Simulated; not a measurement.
# Magnetic state of GdSi2 from several starts, part 2 of 2

A self-consistent run ends on one state, which hangs on the start. Several orders of GdSi2 are therefore started and their energies compared.

Plane-wave spin-polarised DFT; first run at PBEsol with U = 6 eV on Gd f; each input names its own settings.

So far, largest site moment (μB): step 2 (start 1: ferro ++) 7.06; step 3 (run 2 (antiferro q=(1/2,1/2,1/2) +−+−)) 7.09.

In doubt: couplings from runs with rigid moments are approximate, which bears on exchange couplings and what follows from them.

## (4) Run 3 (antiferro +−)

Level of this step: PBEsol with U = 6 eV on Gd f; plane-wave spin-polarised DFT, collinear, default PAW files, self-consistent single point.

A self-consistent run from these starting moments shows which magnetic state they lead to.

Input file input.yaml:

```yaml
crystal:
  lattice:
    - [2.8602781298, -2.8649499243, 0.0]
    - [2.8602781298, 2.8649499243, 0.0]
    - [-2.8164116911, 0.0, 7.1141206148]
  atoms:
    - { symbol: Gd, position: [0.37497247, 0.62502753, 0.25], spin: 7.0 }
    - { symbol: Gd, position: [0.62502753, 0.37497247, 0.75], spin: -7.0 }
    - { symbol: Si, position: [0.20855767, 0.95827173, 0.91593007] }
    - { symbol: Si, position: [0.95827173, 0.20855767, 0.41593007] }
    - { symbol: Si, position: [0.04172827, 0.79144233, 0.58406993] }
    - { symbol: Si, position: [0.79144233, 0.04172827, 0.08406993] }
magnetization:
  spin_polarized: true
kpoints:
  mp_grid: { grid: [12, 12, 6] }
hamiltonian:
  xc: pbesol
  hubbard:
    sites: [{ species: Gd, l: f, u_eff: 6.0 }]
    projectors: ortho-atomic
scf:
  occupations: { method: fermi_dirac, width: 0.15 }
  lower_state_search: "off"
checkpoint:
  write: ground.run
  compress: false
  write_wavefunctions: false
  write_every: 100000
```

On the command line:

```bash
$ dft run input.yaml --threads 4 --pin off --max-ram 8192MiB --backend cpu --events-out ev --progress --plain --runs-dir out
```

Numbers of over 12 decimals in the logs are rounded to 6 here.

The log of the run:

```text
[...]
Crystal: 6 atoms, lattice volume = 116.594 Å³
Basis set: ecut = 420 eV, 2275 PW (Γ)
Bands: 40, of which v1, the nominal top of the filled ones, is band 26 counted from 1 (25 counted from 0)
Symmetry: 2 space group operations
[...]
k-points: 242 of 864 (time reversal used)
[...]
Starting moments: Σ|m| = 14 μB on 2 of 6 sites
[...]
k-point 1 ↑: bands = [... 22 lower, 9.9425, 9.9507, 10.7703, 12.2316, 12.3949, 13.6099, 13.6686, 13.6732, ... 11 higher]
  k-point 2 ↑: bands = [... 22 lower, 9.9215, 9.9421, 10.3538, 13.0404, 13.2442, 13.3801, 13.3855, 13.8848, ... 11 higher]
  k-point 241 ↓: bands = [... 22 lower, 8.8574, 9.5260, 9.6451, 12.5481, 12.8139, 14.4169, 14.7711, 15.2345, ... 11 higher]
Occupation matrices written to <dir>
[key lines of the parts left out:]
SCF converged after 14 iterations (11 of them on 40 bands)
Magnetization: -0.0000 μB (26.0000 up, 26.0000 down)
Free energy (F): -20945.481002 eV
Fermi energy:    12.351476 eV
```

Wall time 2.4 min (4 threads of Arm Neoverse V2, shared host); peak memory 2 GiB; 9.7 min of CPU time.

Site moment by atom:

```tsv
atom	site moment (μB)
Gd1	7.10
Gd2	-7.10
Si3	0.01
Si4	-0.01
Si5	0.01
Si6	-0.01
```

The run ends antiferromagnetic, with moments up to 7.10 μB, 4.40 meV an atom below the first run in free energy.

## (5) Run 4 (antiferro q=(0,1/2,0) +−−+)

This order needs a doubled cell of 12 atoms.

input.yaml, the sections that differ from step 4:

```yaml
crystal:
  lattice:
    - [2.8602781298, -2.8649499243, 0.0]
    - [5.7205562596, 5.7298998486, 0.0]
    - [-2.8164116911, 0.0, 7.1141206148]
  atoms:
    - { symbol: Gd, position: [0.37497247, 0.312513765, 0.25], spin: 7.0 }
    - { symbol: Gd, position: [0.37497247, 0.812513765, 0.25], spin: -7.0 }
    - { symbol: Gd, position: [0.62502753, 0.187486235, 0.75], spin: -7.0 }
    - { symbol: Gd, position: [0.62502753, 0.687486235, 0.75], spin: 7.0 }
    - { symbol: Si, position: [0.20855767, 0.479135865, 0.91593007] }
    - { symbol: Si, position: [0.20855767, 0.979135865, 0.91593007] }
    - { symbol: Si, position: [0.95827173, 0.104278835, 0.41593007] }
    - { symbol: Si, position: [0.95827173, 0.604278835, 0.41593007] }
    - { symbol: Si, position: [0.04172827, 0.395721165, 0.58406993] }
    - { symbol: Si, position: [0.04172827, 0.895721165, 0.58406993] }
    - { symbol: Si, position: [0.79144233, 0.020864135, 0.08406993] }
    - { symbol: Si, position: [0.79144233, 0.520864135, 0.08406993] }
kpoints:
  mp_grid: { grid: [12, 6, 6] }
# magnetization, hamiltonian, scf, checkpoint: as in step 4
```

The log of the run:

```text
[...]
Crystal: 12 atoms, lattice volume = 233.188 Å³
Basis set: ecut = 420 eV, 4541 PW (Γ)
Bands: 80, of which v1, the nominal top of the filled ones, is band 52 counted from 1 (51 counted from 0)
Symmetry: 2 space group operations
[...]
k-points: 220 of 432
[...]
Starting moments: Σ|m| = 28 μB on 4 of 12 sites
[...]
k-point 1 ↑: bands = [... 48 lower, 10.7521, 11.5283, 11.6258, 11.9545, 12.2744, 12.3575, 13.2817, 13.2979, ... 26 higher]
  k-point 2 ↑: bands = [... 48 lower, 10.3291, 11.5297, 11.6168, 11.9352, 13.0816, 13.1853, 13.2807, 13.2863, ... 26 higher]
  k-point 219 ↓: bands = [... 48 lower, 10.1156, 10.1736, 11.8415, 11.9881, 13.0939, 13.1939, 13.4128, 13.6640, ... 26 higher]
Occupation matrices written to <dir>
[key lines of the parts left out:]
SCF converged after 15 iterations (12 of them on 80 bands)
Magnetization: 0.0000 μB (52.0000 up, 52.0000 down)
Free energy (F): -41890.953663 eV
Fermi energy:    12.353265 eV
```

Elapsed: 3.5 min, on 4 threads; peak memory 5.6 GiB; 14 min of CPU time.

The run ends antiferromagnetic, with moments up to 7.09 μB, 3.71 meV an atom below the first run in free energy.

## (6) The states side by side

Lowest of the starts tried; no proof of the ground state. Ranking, by row:

```tsv
typed order	final state	order kept	energy over the lowest (meV an atom)	energy (meV a magnetic atom)	largest moment (μB)	net moment (μB a cell)	atoms
antiferro +-	antiferromagnetic	yes	0	0	7.1	0	6
antiferro q=(0,1/2,0) +--+	antiferromagnetic	yes	0.695	2.085	7.095	0	12
antiferro q=(1/2,1/2,1/2) +-+-	antiferromagnetic	yes	1.172	3.515	7.093	0	12
ferro ++	ferromagnetic	yes	4.404	13.21	7.062	14.19	6
```

## (7) Do the couplings give these energies?

Couplings from a run on the lowest state (rigid moments), the nearest shells, then any above a tenth of the largest J:

```tsv
pair	distance (Å)	mean J (meV)	range within the shell (meV)
Gd–Gd	4.05	-0.440	0
Gd–Gd	4.09	-0.431	0
Gd–Gd	4.10	-0.435	0
Gd–Gd	5.72	-0.494	0
Gd–Gd	5.73	-0.493	0
Gd–Gd	5.74	-0.459	0
Gd–Gd	5.75	-0.454	0
Gd–Gd	5.76	-0.455	0.0065
Gd–Gd	8.09	0.0155	0.19
Gd–Gd	8.12	-0.0964	0
Gd–Gd	8.13	-0.0908	0
```

With E = −Σ J e·e over ordered pairs, summed pair by pair out to 11.58 Å, the orders cost (meV a magnetic atom):

```tsv
typed order	self-consistent	from the couplings
antiferro +-	0.0	0.0
antiferro q=(0,1/2,0) +--+	2.1	2.0
antiferro q=(1/2,1/2,1/2) +-+-	3.5	2.8
ferro ++	13.2	12.9
```

## (8) Outcome

* lowest state found: antiferromagnetic (typed antiferro +−)
* largest site moment in that state: 7.10 μB
* net moment a cell in that state: 0 μB
* next state: antiferromagnetic, 2.09 meV a magnetic atom higher

What this shows: Of the runs that finished, the antiferromagnetic state from the start «antiferro +−» lies lowest, with moments up to 7.10 μB, 2.1 meV a magnetic atom below the next, another antiferromagnetic state. The moments on Gd change by no more than 1 % between the orders, so they keep their size. A coupling run on the lowest state with moments reads a negative rotation (-1.9 meV a cell at q = (0.00, -0.50, 0.00) of its cell, a point of a coarse mesh), so another order, collinear or not, may lie lower; for orders in the ranking the self-consistent energies outweigh this reading. The couplings rank the orders as the self-consistent runs do; the largest miss is 0.745 meV, on an order at 3.52 meV.

**Limits.** The k meshes of the cells are not all equivalent, which blurs small differences. Only free energies at a smearing of 0.15 eV are compared; with states at the Fermi level the differences shift at zero width. Only 4 distinct end states were reached, which is no proof of the ground state: further patterns and wavevectors are not in the ranking. The cell is a computed entry of a database, at its computed volume; whether it is the phase that this substance takes at low temperature was not checked, so the results belong to this structure alone. The program's own search for lower states was off in the run that this rests on. The 4f shell is half filled, so it carries no orbital moment to first order.

[Logs and program files are shortened in this print: banners, set-up blocks, solver, clock and traceback lines can be left out without a mark of their own.]

[Logs are printed without paths, hosts, clocks, repeated set-up lines and the standing remarks that a program may print on its own settings, such as how far it seeks lower states.]

[Hosts, paths, dates, database ids (printed as entryN), source tags and the programs' standing remarks are cut or masked in the printed files.]

[Where a cell is said to come from a database of computed structures, the database is the Materials Project.]
